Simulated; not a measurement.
# A scaling study of G0W0 on SrC2 (C2/c), part 2 of 2

Wanted: scaling of time and memory of G0W0 for SrC2 (C2/c), at one physical accuracy.

G0W0 on LDA, plane waves, PAW. Known limits of the many-body steps: not at the basis limit; no spin-orbit coupling; coarse k mesh.

So far. Step 7 (8 threads, 4×4×2 mesh): Against the run with 4×4×2 mesh, 121 empty bands, screening to 60 eV, the gap moves by +0.000 eV. Step 8 (12 atoms (2×1×1 cells), 2×4×2 mesh): The gap on the mesh goes from 2.08 eV to 3.77 eV, a correction of +1.69 eV. Between the two edge states, bare exchange in place of the xc potential would open the gap by 8.44 eV, and correlation takes back 6.74 eV.

### Step 9. 24 atoms (2×2×1 cells), 2×2×2 mesh

Contents of input.yaml:

```yaml
crystal:
  lattice:
    - [7.0455, -4.4681, 0.0]
    - [7.0455, 4.4681, 0.0]
    - [-2.2746643701, 0.0, 7.3391832627]
  atoms:
    - { symbol: Sr, position: [0.4081976685, 0.0918023315, 0.25] }
    - { symbol: Sr, position: [0.0918023315, 0.4081976685, 0.75] }
    - { symbol: C, position: [0.0645756192, 0.2102899435, 0.0567686309] }
    - { symbol: C, position: [0.2897100565, 0.4354243808, 0.4432313691] }
    - { symbol: C, position: [0.4354243808, 0.2897100565, 0.9432313691] }
    - { symbol: C, position: [0.2102899435, 0.0645756192, 0.5567686309] }
    - { symbol: Sr, position: [0.4081976685, 0.5918023315, 0.25] }
    - { symbol: Sr, position: [0.0918023315, 0.9081976685, 0.75] }
    - { symbol: C, position: [0.0645756192, 0.7102899435, 0.0567686309] }
    - { symbol: C, position: [0.2897100565, 0.9354243808, 0.4432313691] }
    - { symbol: C, position: [0.4354243808, 0.7897100565, 0.9432313691] }
    - { symbol: C, position: [0.2102899435, 0.5645756192, 0.5567686309] }
    - { symbol: Sr, position: [0.9081976685, 0.0918023315, 0.25] }
    - { symbol: Sr, position: [0.5918023315, 0.4081976685, 0.75] }
    - { symbol: C, position: [0.5645756192, 0.2102899435, 0.0567686309] }
    - { symbol: C, position: [0.7897100565, 0.4354243808, 0.4432313691] }
    - { symbol: C, position: [0.9354243808, 0.2897100565, 0.9432313691] }
    - { symbol: C, position: [0.7102899435, 0.0645756192, 0.5567686309] }
    - { symbol: Sr, position: [0.9081976685, 0.5918023315, 0.25] }
    - { symbol: Sr, position: [0.5918023315, 0.9081976685, 0.75] }
    - { symbol: C, position: [0.5645756192, 0.7102899435, 0.0567686309] }
    - { symbol: C, position: [0.7897100565, 0.9354243808, 0.4432313691] }
    - { symbol: C, position: [0.9354243808, 0.7897100565, 0.9432313691] }
    - { symbol: C, position: [0.7102899435, 0.5645756192, 0.5567686309] }
kpoints:
  mp_grid: { grid: [2, 2, 2] }
hamiltonian:
  xc: lda
scf:
  occupations: { method: fixed }
gw:
  n_empty_bands: 484
  ecut_chi: 60.0
  qp_bands: [v1, c1]
  qp_kpoints: band_edges
  screening: { model: contour_deformation }
```

Started as:

```bash
> dft run input.yaml --threads 16 --pin off --max-ram 36864MiB --backend cpu --events-out ev --progress --plain --runs-dir out
```

Numbers of over 12 decimals in the logs are rounded to 6 here.

What it wrote:

```text
[...]
Crystal: 24 atoms, lattice volume = 462.075 Å³
Basis set: ecut = 420 eV, 9015 PW (Γ)
Bands: 96, of which v1, the nominal top of the filled ones, is band 72 counted from 1 (71 counted from 0)
Symmetry: 16 space group operations
[...]
k-points: 6 of 8
[...]
3    72      3.8226   -19.2039     3.4906   -15.1605  0.7539     3.2642     3.2697  root
     3    73      7.2609    -5.8996    -3.5620   -10.7364  0.8094     8.5576     8.5357  root
     4    72      3.9786   -19.2134     3.4569   -15.2408  0.7547     3.4583     3.4629  root
     4    73      7.3431    -6.3703    -3.5067   -11.1748  0.8024     8.6649     8.6410  root
     5    72      3.8150   -19.0468     3.4772   -15.0150  0.7545     3.2548     3.2604  root
     5    73      6.6620    -5.8660    -3.4405   -10.5772  0.8097     7.9527     7.9326  root
[key lines of the parts left out:]
SCF converged after 7 iterations
Free energy (F): -31439.364708 eV
Fermi energy:    3.978610 eV
```

It took 53 s on 16 threads of Arm Neoverse V2, shared host; peak memory 6.2 GiB.

This step gave:

```
bands summed                                 : 556
RPA ε∞ on this mesh (eigenvalues)            : 3.328, 3.554, 3.619
plane waves in the screening matrix          : 481
G0W0 gap on the mesh                         : 3.773 eV
k of the valence top                         : -0.5, -0.5, 0
k of the conduction bottom                   : 0, 0, 0
starting gap on the mesh                     : 2.078 eV
least direct G0W0 gap on the computed points : 3.823 eV
```

The gap on the mesh goes from 2.08 eV to 3.77 eV, a correction of +1.69 eV. Between the two edge states, bare exchange in place of the xc potential would open the gap by 8.44 eV, and correlation takes back 6.74 eV.

### Step 10. 48 atoms (2×2×2 cells), 2×2×1 mesh

Contents of input.yaml:

```yaml
crystal:
  lattice:
    - [7.0455, -4.4681, 0.0]
    - [7.0455, 4.4681, 0.0]
    - [-4.5493287402, 0.0, 14.6783665254]
  atoms:
    - { symbol: Sr, position: [0.4081976685, 0.0918023315, 0.125] }
    - { symbol: Sr, position: [0.0918023315, 0.4081976685, 0.375] }
    - { symbol: C, position: [0.0645756192, 0.2102899435, 0.0283843154] }
    - { symbol: C, position: [0.2897100565, 0.4354243808, 0.2216156846] }
    - { symbol: C, position: [0.4354243808, 0.2897100565, 0.4716156846] }
    - { symbol: C, position: [0.2102899435, 0.0645756192, 0.2783843154] }
    - { symbol: Sr, position: [0.4081976685, 0.0918023315, 0.625] }
    - { symbol: Sr, position: [0.0918023315, 0.4081976685, 0.875] }
    - { symbol: C, position: [0.0645756192, 0.2102899435, 0.5283843154] }
    - { symbol: C, position: [0.2897100565, 0.4354243808, 0.7216156846] }
    - { symbol: C, position: [0.4354243808, 0.2897100565, 0.9716156846] }
    - { symbol: C, position: [0.2102899435, 0.0645756192, 0.7783843154] }
    - { symbol: Sr, position: [0.4081976685, 0.5918023315, 0.125] }
    - { symbol: Sr, position: [0.0918023315, 0.9081976685, 0.375] }
    - { symbol: C, position: [0.0645756192, 0.7102899435, 0.0283843154] }
    - { symbol: C, position: [0.2897100565, 0.9354243808, 0.2216156846] }
    - { symbol: C, position: [0.4354243808, 0.7897100565, 0.4716156846] }
    - { symbol: C, position: [0.2102899435, 0.5645756192, 0.2783843154] }
    - { symbol: Sr, position: [0.4081976685, 0.5918023315, 0.625] }
    - { symbol: Sr, position: [0.0918023315, 0.9081976685, 0.875] }
    - { symbol: C, position: [0.0645756192, 0.7102899435, 0.5283843154] }
    - { symbol: C, position: [0.2897100565, 0.9354243808, 0.7216156846] }
    - { symbol: C, position: [0.4354243808, 0.7897100565, 0.9716156846] }
    - { symbol: C, position: [0.2102899435, 0.5645756192, 0.7783843154] }
    - { symbol: Sr, position: [0.9081976685, 0.0918023315, 0.125] }
    - { symbol: Sr, position: [0.5918023315, 0.4081976685, 0.375] }
    - { symbol: C, position: [0.5645756192, 0.2102899435, 0.0283843154] }
    - { symbol: C, position: [0.7897100565, 0.4354243808, 0.2216156846] }
    - { symbol: C, position: [0.9354243808, 0.2897100565, 0.4716156846] }
    - { symbol: C, position: [0.7102899435, 0.0645756192, 0.2783843154] }
    - { symbol: Sr, position: [0.9081976685, 0.0918023315, 0.625] }
    - { symbol: Sr, position: [0.5918023315, 0.4081976685, 0.875] }
    - { symbol: C, position: [0.5645756192, 0.2102899435, 0.5283843154] }
    - { symbol: C, position: [0.7897100565, 0.4354243808, 0.7216156846] }
    - { symbol: C, position: [0.9354243808, 0.2897100565, 0.9716156846] }
    - { symbol: C, position: [0.7102899435, 0.0645756192, 0.7783843154] }
    - { symbol: Sr, position: [0.9081976685, 0.5918023315, 0.125] }
    - { symbol: Sr, position: [0.5918023315, 0.9081976685, 0.375] }
    - { symbol: C, position: [0.5645756192, 0.7102899435, 0.0283843154] }
    - { symbol: C, position: [0.7897100565, 0.9354243808, 0.2216156846] }
    - { symbol: C, position: [0.9354243808, 0.7897100565, 0.4716156846] }
    - { symbol: C, position: [0.7102899435, 0.5645756192, 0.2783843154] }
    - { symbol: Sr, position: [0.9081976685, 0.5918023315, 0.625] }
    - { symbol: Sr, position: [0.5918023315, 0.9081976685, 0.875] }
    - { symbol: C, position: [0.5645756192, 0.7102899435, 0.5283843154] }
    - { symbol: C, position: [0.7897100565, 0.9354243808, 0.7216156846] }
    - { symbol: C, position: [0.9354243808, 0.7897100565, 0.9716156846] }
    - { symbol: C, position: [0.7102899435, 0.5645756192, 0.7783843154] }
kpoints:
  mp_grid: { grid: [2, 2, 1] }
hamiltonian:
  xc: lda
scf:
  occupations: { method: fixed }
gw:
  n_empty_bands: 968
  ecut_chi: 60.0
  qp_bands: [v1, c1]
  qp_kpoints: band_edges
  screening: { model: contour_deformation }
```

What it wrote:

```text
[...]
Crystal: 48 atoms, lattice volume = 924.150 Å³
Basis set: ecut = 420 eV, 18005 PW (Γ)
Bands: 192, of which v1, the nominal top of the filled ones, is band 144 counted from 1 (143 counted from 0)
Symmetry: 32 space group operations
[...]
k-points: 3 of 4
[...]
0   144      3.9428   -19.0908     3.3596   -15.2013  0.7557     3.4080     3.4128  root
     0   145      6.0571    -5.6628    -3.2880   -10.1290  0.8137     7.2506     7.2353  root
     1   144      3.8956   -19.1049     3.4402   -15.1269  0.7548     3.3527     3.3578  root
     1   145      7.2609    -5.8996    -3.5620   -10.7364  0.8094     8.5576     8.5356  root
     2   144      3.9786   -19.2134     3.4567   -15.2408  0.7547     3.4581     3.4628  root
     2   145      6.6620    -5.8660    -3.4407   -10.5772  0.8097     7.9525     7.9325  root
[key lines of the parts left out:]
SCF converged after 7 iterations
Free energy (F): -62878.729415 eV
Fermi energy:    3.978610 eV
```

The job ended after 2.8 min (16 threads; peak memory 14 GiB; 38 min of CPU time).

This step gave:

```
bands summed                                 : 1112
RPA ε∞ on this mesh (eigenvalues)            : 3.328, 3.554, 3.619
plane waves in the screening matrix          : 973
G0W0 gap on the mesh                         : 3.773 eV
k of the valence top                         : -0.5, -0.5, 0
k of the conduction bottom                   : 0, 0, 0
starting gap on the mesh                     : 2.078 eV
least direct G0W0 gap on the computed points : 3.822 eV
```

The gap on the mesh goes from 2.08 eV to 3.77 eV, a correction of +1.69 eV. Between the two edge states, bare exchange in place of the xc potential would open the gap by 8.44 eV, and correlation takes back 6.74 eV.

### Step 11. 96 atoms (4×2×2 cells), 1×2×1 mesh

Contents of input.yaml:

```yaml
crystal:
  lattice:
    - [14.091, -8.9362, 0.0]
    - [7.0455, 4.4681, 0.0]
    - [-4.5493287402, 0.0, 14.6783665254]
  atoms:
    - { symbol: Sr, position: [0.2040988343, 0.0918023315, 0.125] }
    - { symbol: Sr, position: [0.0459011657, 0.4081976685, 0.375] }
    - { symbol: C, position: [0.0322878096, 0.2102899435, 0.0283843154] }
    - { symbol: C, position: [0.1448550283, 0.4354243808, 0.2216156846] }
    - { symbol: C, position: [0.2177121904, 0.2897100565, 0.4716156846] }
    - { symbol: C, position: [0.1051449717, 0.0645756192, 0.2783843154] }
    - { symbol: Sr, position: [0.2040988343, 0.0918023315, 0.625] }
    - { symbol: Sr, position: [0.0459011657, 0.4081976685, 0.875] }
    - { symbol: C, position: [0.0322878096, 0.2102899435, 0.5283843154] }
    - { symbol: C, position: [0.1448550283, 0.4354243808, 0.7216156846] }
    - { symbol: C, position: [0.2177121904, 0.2897100565, 0.9716156846] }
    - { symbol: C, position: [0.1051449717, 0.0645756192, 0.7783843154] }
    - { symbol: Sr, position: [0.2040988343, 0.5918023315, 0.125] }
    - { symbol: Sr, position: [0.0459011657, 0.9081976685, 0.375] }
    - { symbol: C, position: [0.0322878096, 0.7102899435, 0.0283843154] }
    - { symbol: C, position: [0.1448550283, 0.9354243808, 0.2216156846] }
    - { symbol: C, position: [0.2177121904, 0.7897100565, 0.4716156846] }
    - { symbol: C, position: [0.1051449717, 0.5645756192, 0.2783843154] }
    - { symbol: Sr, position: [0.2040988343, 0.5918023315, 0.625] }
    - { symbol: Sr, position: [0.0459011657, 0.9081976685, 0.875] }
    - { symbol: C, position: [0.0322878096, 0.7102899435, 0.5283843154] }
    - { symbol: C, position: [0.1448550283, 0.9354243808, 0.7216156846] }
    - { symbol: C, position: [0.2177121904, 0.7897100565, 0.9716156846] }
    - { symbol: C, position: [0.1051449717, 0.5645756192, 0.7783843154] }
    - { symbol: Sr, position: [0.4540988343, 0.0918023315, 0.125] }
    - { symbol: Sr, position: [0.2959011657, 0.4081976685, 0.375] }
    - { symbol: C, position: [0.2822878096, 0.2102899435, 0.0283843154] }
    - { symbol: C, position: [0.3948550283, 0.4354243808, 0.2216156846] }
    - { symbol: C, position: [0.4677121904, 0.2897100565, 0.4716156846] }
    - { symbol: C, position: [0.3551449717, 0.0645756192, 0.2783843154] }
[... 60 atom lines left out ...]
    - { symbol: Sr, position: [0.9540988343, 0.5918023315, 0.625] }
    - { symbol: Sr, position: [0.7959011657, 0.9081976685, 0.875] }
    - { symbol: C, position: [0.7822878096, 0.7102899435, 0.5283843154] }
    - { symbol: C, position: [0.8948550283, 0.9354243808, 0.7216156846] }
    - { symbol: C, position: [0.9677121904, 0.7897100565, 0.9716156846] }
    - { symbol: C, position: [0.8551449717, 0.5645756192, 0.7783843154] }
kpoints:
  mp_grid: { grid: [1, 2, 1] }
hamiltonian:
  xc: lda
scf:
  occupations: { method: fixed }
gw:
  n_empty_bands: 1936
  ecut_chi: 60.0
  qp_bands: [v1, c1]
  qp_kpoints: band_edges
  screening: { model: contour_deformation }
```

What it wrote:

```text
[...]
Crystal: 96 atoms, lattice volume = 1848.300 Å³
Basis set: ecut = 420 eV, 36075 PW (Γ)
Bands: 384, of which v1, the nominal top of the filled ones, is band 288 counted from 1 (287 counted from 0)
Symmetry: 32 space group operations
[...]
k-points: 2
[...]
0   288      3.9428   -19.0908     3.3596   -15.2013  0.7557     3.4080     3.4128  root *
     0   289      6.0571    -5.6628    -3.2879   -10.1290  0.8137     7.2507     7.2354  root *
     1   288      3.9786   -19.2134     3.4567   -15.2408  0.7547     3.4581     3.4627  root
     1   289      6.6620    -5.8660    -3.4406   -10.5772  0.8097     7.9526     7.9325  root
[key lines of the parts left out:]
SCF converged after 7 iterations
Free energy (F): -125757.458830 eV
Fermi energy:    3.978609 eV
```

Elapsed: 14 min, on 16 threads; peak memory 19 GiB; 3.6 h of CPU time.

This step gave:

```
bands summed                                 : 2224
RPA ε∞ on this mesh (eigenvalues)            : 3.327, 3.554, 3.619
plane waves in the screening matrix          : 1953
G0W0 gap on the mesh                         : 3.773 eV
k of the valence top                         : 0, -0.5, 0
k of the conduction bottom                   : 0, 0, 0
starting gap on the mesh                     : 2.078 eV
least direct G0W0 gap on the computed points : 3.823 eV
```

The gap on the mesh goes from 2.08 eV to 3.77 eV, a correction of +1.69 eV. Between the two edge states, bare exchange in place of the xc potential would open the gap by 8.44 eV, and correlation takes back 6.74 eV.

### Step 12. The runs together

A supercell on the folded mesh samples the same points as the primitive cell, so the gap should stay. Times are wall times on shared hardware, named with each run.

```
                   run   mesh  irreducible k  bands  screening plane waves  threads  gap (eV)     time  CPU time  host memory (GiB)
 6 atoms (1×1×1 cells)  4×4×2             14    139                    123       16     3.773    5.3 s      62 s                1.0
           no symmetry  4×4×2             20    139                    123       16     3.773     12 s   2.4 min                1.8
              1 thread  4×4×2             14    139                    123        1     3.773     41 s      41 s               0.38
             2 threads  4×4×2             14    139                    123        2     3.773     22 s      43 s               0.42
             4 threads  4×4×2             14    139                    123        4     3.773     12 s      44 s               0.52
             8 threads  4×4×2             14    139                    123        8     3.773    7.4 s      49 s               0.73
12 atoms (2×1×1 cells)  2×4×2             12    278                    243       16     3.773     21 s   4.7 min                2.8
24 atoms (2×2×1 cells)  2×2×2              6    556                    481       16     3.773     53 s    12 min                6.2
48 atoms (2×2×2 cells)  2×2×1              3   1112                    973       16     3.773  2.8 min    38 min                 14
96 atoms (4×2×2 cells)  1×2×1              2   2224                   1953       16     3.773   14 min     3.6 h                 19
```

### Step 13. What came out

```json
{"6 atoms (1×1×1 cells)": "5.3 s, gap 3.77 eV", "no symmetry": "12 s, gap 3.77 eV", "1 thread": "41 s, gap 3.77 eV", "2 threads": "22 s, gap 3.77 eV", "4 threads": "12 s, gap 3.77 eV", "8 threads": "7.4 s, gap 3.77 eV", "12 atoms (2×1×1 cells)": "21 s, gap 3.77 eV", "24 atoms (2×2×1 cells)": "53 s, gap 3.77 eV", "48 atoms (2×2×2 cells)": "2.8 min, gap 3.77 eV", "96 atoms (4×2×2 cells)": "14 min, gap 3.77 eV"}
```

In words: From 6 to 96 atoms the gap stays within 0.000 eV, while the time grows 158-fold. Over the last step it grows as about the power 2.3 of the size; fewer k points offset part of the fourth-power cost of the screening. Without symmetry the mesh holds 20 points in place of 14, the run takes 2.3 times as long and the gap changes by +0.000 eV. Going from 1 to 16 threads speeds the run 7.7-fold, an efficiency of about 48 %. The host was shared, so single times are good to a factor of about two.

[Paths, hosts, dates, memory and timing lines, banners, echoed tables and standing remarks are left out of the program output.]

[Logs are printed without paths, hosts, clocks, repeated set-up lines and the standing remarks that a program may print on its own settings, such as how far it seeks lower states.]

[Runs of the session that timed out or met a known fault of the program may be left out.]

[Cells called generated may have been cut or substituted from an entry of the Crystallography Open Database or the Materials Project.]

[Hosts, paths, dates, database ids (printed as entryN), source tags and the programs' standing remarks are cut or masked in the printed files.]
